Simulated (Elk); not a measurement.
# Zincblende AlN: rise of the electronic dielectric function over the RPA from a bootstrap long-range kernel

## What is wanted

An optical design with cubic AlN films needs the refractive index in the transparent range. The random-phase approximation (RPA) leaves out the attraction between the excited electron and its hole, which usually makes the index too low when the bands have a realistic gap. This memo estimates how much a long-range exchange-correlation kernel restores, at zero frequency and at one photon energy below the direct absorption edge.

The phase is zincblende, not the stable wurtzite form. Being cubic, it has a single dielectric function. "Zero frequency" refers to the electrons with the ions held still. The permittivity in a slowly varying field also contains a lattice part, large in this polar crystal and not included here.

## The model

Let χ₀ be the response of independent particles and v̄ the Coulomb interaction without its long-range term v₀ = 4π/q² (atomic units). The starting point is

χ̄ = χ₀ + χ₀(v̄ + f_xc)χ̄

ε = 1 − v₀χ̄₀₀

where the subscript 00 marks the head, the element with both reciprocal-lattice vectors zero. With f_xc = 0 these equations give the RPA including local fields.

The first approximation is to let f_xc = −α/q² act on the head alone. Collecting the v̄ terms into χ̄_RPA leaves a scalar equation for the head:

χ̄₀₀ = χ̄_RPA,₀₀ + χ̄_RPA,₀₀ f_xc χ̄₀₀

1/χ̄₀₀ = 1/χ̄_RPA,₀₀ + α/q²

Inserting χ̄₀₀ = −(q²/4π)(ε − 1), and the same relation for the RPA, gives

1/(ε − 1) = 1/(ε_RPA − 1) − α/4π

ε − 1 = (ε_RPA − 1)/[1 − (α/4π)(ε_RPA − 1)]

The second approximation is the bootstrap condition, which fixes α from the static response: f_xc = ε⁻¹(0)/χ₀(0). The head of χ₀(0) is −(q²/4π)(ε_IP(0) − 1), where IP stands for independent particles. Hence

α/4π = 1/[ε(0) x₀], with x₀ = ε_IP(0) − 1

Writing x = ε_RPA(0) − 1 and eliminating α,

1/(ε − 1) = 1/x − 1/(εx₀)

x₀ε² − (x + x₀ + xx₀)ε + x = 0

At ε = 1 the left side is −xx₀, which is negative, so one root lies on each side of 1. The larger is the physical one. If local fields are ignored in the kernel, x₀ = x and the equation becomes

(ε − 1)² = εx

ε⁽¹⁾(0) = 1 + x/2 + √(x²/4 + x)

The third approximation is to use the same static α at finite photon energy.

## The working

The starting structure came from the Materials Project.

| quantity | symbol | value | unit | origin |
| --- | --- | --- | --- | --- |
| origin of the cell | cell | relaxed in a database (semilocal DFT) | – | structure |
| k-point mesh of the calculation | k | 13×13×13 | – | setting of the run |
| Lorentzian broadening of the spectrum | η | 0.1 | eV | setting of the run |
| least direct gap on the mesh, scissors shift included | E_g^dir | 5.495 | eV | computed [1] |
| scissors shift in both calculations | Δ | 0 | eV | chosen condition |
| static RPA dielectric constant with local fields | ε_RPA(0) | 3.448 | – | computed [2] |
| photon energy below the edge | E_b | 3.844 | eV | chosen condition |
| RPA ε₁ there | ε_RPA(E_b) | 3.904 | – | computed [2] |
| static constant without local fields (independent particles) | ε_IP(0) | 3.752 | – | computed [2] |

[1] Computed: Elk 11.2.3, DFT, mBJ, all-electron APW+lo, Dirac cores, scalar-relativistic bands, ground state.

[2] Computed: Elk 11.2.3, DFT, mBJ, all-electron APW+lo, Dirac cores, scalar-relativistic bands, linear-response TDDFT, optical limit.

The two static susceptibilities are dimensionless, as is every quantity below except the photon energy:

x = 3.448 − 1 = 2.448

x₀ = 3.752 − 1 = 2.752

The simpler closure gives

ε⁽¹⁾(0) = 1 + 2.448/2 + √(2.448²/4 + 2.448) = 4.210

With ε_IP kept, the linear coefficient is

b = 2.448 + 2.752 + 2.448 × 2.752 = 11.94

and the larger root, with the square root left unrounded in the calculator, is

ε(0) = [11.94 + √(11.94² − 4 × 2.448 × 2.752)]/(2 × 2.752) = 4.123

The kernel strength and the static rise follow:

α = 4π/(4.123 × 2.752) = 1.11

δε = 4.123 − 3.448 = 0.675

At 3.844 eV the RPA value is 3.904. Neglecting the small absorptive part that the broadening leaves there,

ε(E_b) = 1 + 2.904/[1 − 1.11 × 2.904/(4π)] = 4.906

n(E_b) = √4.906 = 2.215

The rise at this energy is 4.906 − 3.904 = 1.002, larger than the static one. By the closed form the rise is (α/4π)(ε_RPA − 1)² divided by 1 − (α/4π)(ε_RPA − 1). Most of the growth comes from the square, and the shrinking denominator adds a little.

A bound exciton would appear where that denominator vanishes below the edge. This requires

ε_c = 1 + 4π/1.11 = 12.3

The RPA function would have to triple between 3.844 eV and the direct edge at 5.495 eV. At a three-dimensional band edge it stays finite, so a pole is unlikely. This is an argument, since the RPA value at the edge itself is not used here.

## Check against the full matrix solution

| quantity | this estimate | held against | unit | estimate less reference |
| --- | --- | --- | --- | --- |
| static constant, against the full matrix solution with the kernel on all reciprocal-lattice vectors | 4.123 | 4.047 (a) | – | +0.076 (+1.9 %) |
| static constant with ε₀ ≈ ε_RPA, same reference | 4.210 | 4.047 (a) | – | +0.16 (+4.0 %) |
| rise over the RPA | 0.675 | 0.599 (a) | – | +0.0760 (+12.7 %) |
| ε₁ below the edge | 4.906 | 4.791 (a) | – | +0.11 (+2.4 %) |

(a) Full calculation, as in [2].

The reference is a calculation with the same bands and the same type of kernel. It tests the head-only closure, not the bootstrap kernel against nature. The static constant is 1.9 % high, but the rise, which is the quantity asked for, is 12.7 % high.

The kernel on finite reciprocal-lattice vectors weakens the local fields. That alone would put the full result above the estimate, so it cannot explain the miss. The elements coupling the head to finite vectors act the other way. To see this, multiply the response matrices by √v on both sides and divide the kernel by √v on both sides. Let B be the finite-vector block of the independent-particle dielectric matrix, w its coupling to the head, and u = B⁻¹w. With a kernel −ε⁻¹/x₀ built from the RPA inverse matrix, the first-order change is

δε ≈ [x²/ε_RPA − 2x|u|²/ε_RPA + u†B⁻¹u + |u|⁴/ε_RPA]/x₀

The first term is the head. The second comes from the coupling elements, the last two from the finite-vector block. B exceeds 1, so the third term is smaller than |u|², while 2x/ε_RPA is about 1.4. The fourth is minor, because |u|² is less than w†B⁻¹w = 3.752 − 3.448 = 0.304. The net correction is therefore negative and probably some hundredths, the order of the miss. The sign is shown to first order; the size is only an estimate.

## Answer and doubt

For this kernel, the full solution raises the static constant by 0.599 and the value at 3.844 eV by 4.791 − 3.904 = 0.887. The closed form gives 0.675 and 1.002, good enough for a first index estimate but not for a tight optical tolerance.

Near the edge the model is less safe. A single static α shifts strength to lower energy but cannot produce a series of bound states. Zincblende AlN also has an indirect gap, so weak phonon-assisted absorption starts below the direct edge and is absent here.

A better number needs a Bethe–Salpeter calculation on quasiparticle bands, or ellipsometry on phase-pure cubic films.

## Which input limits the accuracy

Dividing the quadratic by x₀ε gives the rise directly:

δε = (x/x₀)[1 − 1/ε(0)]

The rise depends mainly on the ratio x/x₀, that is, on the strength of the local fields. Setting the ratio to 1 gives the simpler closure and moves ε(0) from 4.123 to 4.210.

The absolute constant is limited by ε_RPA(0), and so by the mBJ bands. If x and x₀ are both wrong by 10 %, a reasonable allowance for this level, ε(0) moves by about a quarter of a unit, almost one for one with ε_RPA(0), while the rise changes by only about 0.01.

Measured cost of this study's runs, whether or not they are used above (Elk, mBJ, LAPW, AlN, 2 atoms, k-mesh 13×13×13), all on 4 threads of Intel Xeon at 2.70GHz, shared host:

| run | local-field cutoff | runs | wall time |
| --- | --- | --- | --- |
| SCF | – | 1 | 1.9 min |
| – | 2.2 1/bohr | 2 | 5.3 to 5.5 min each |
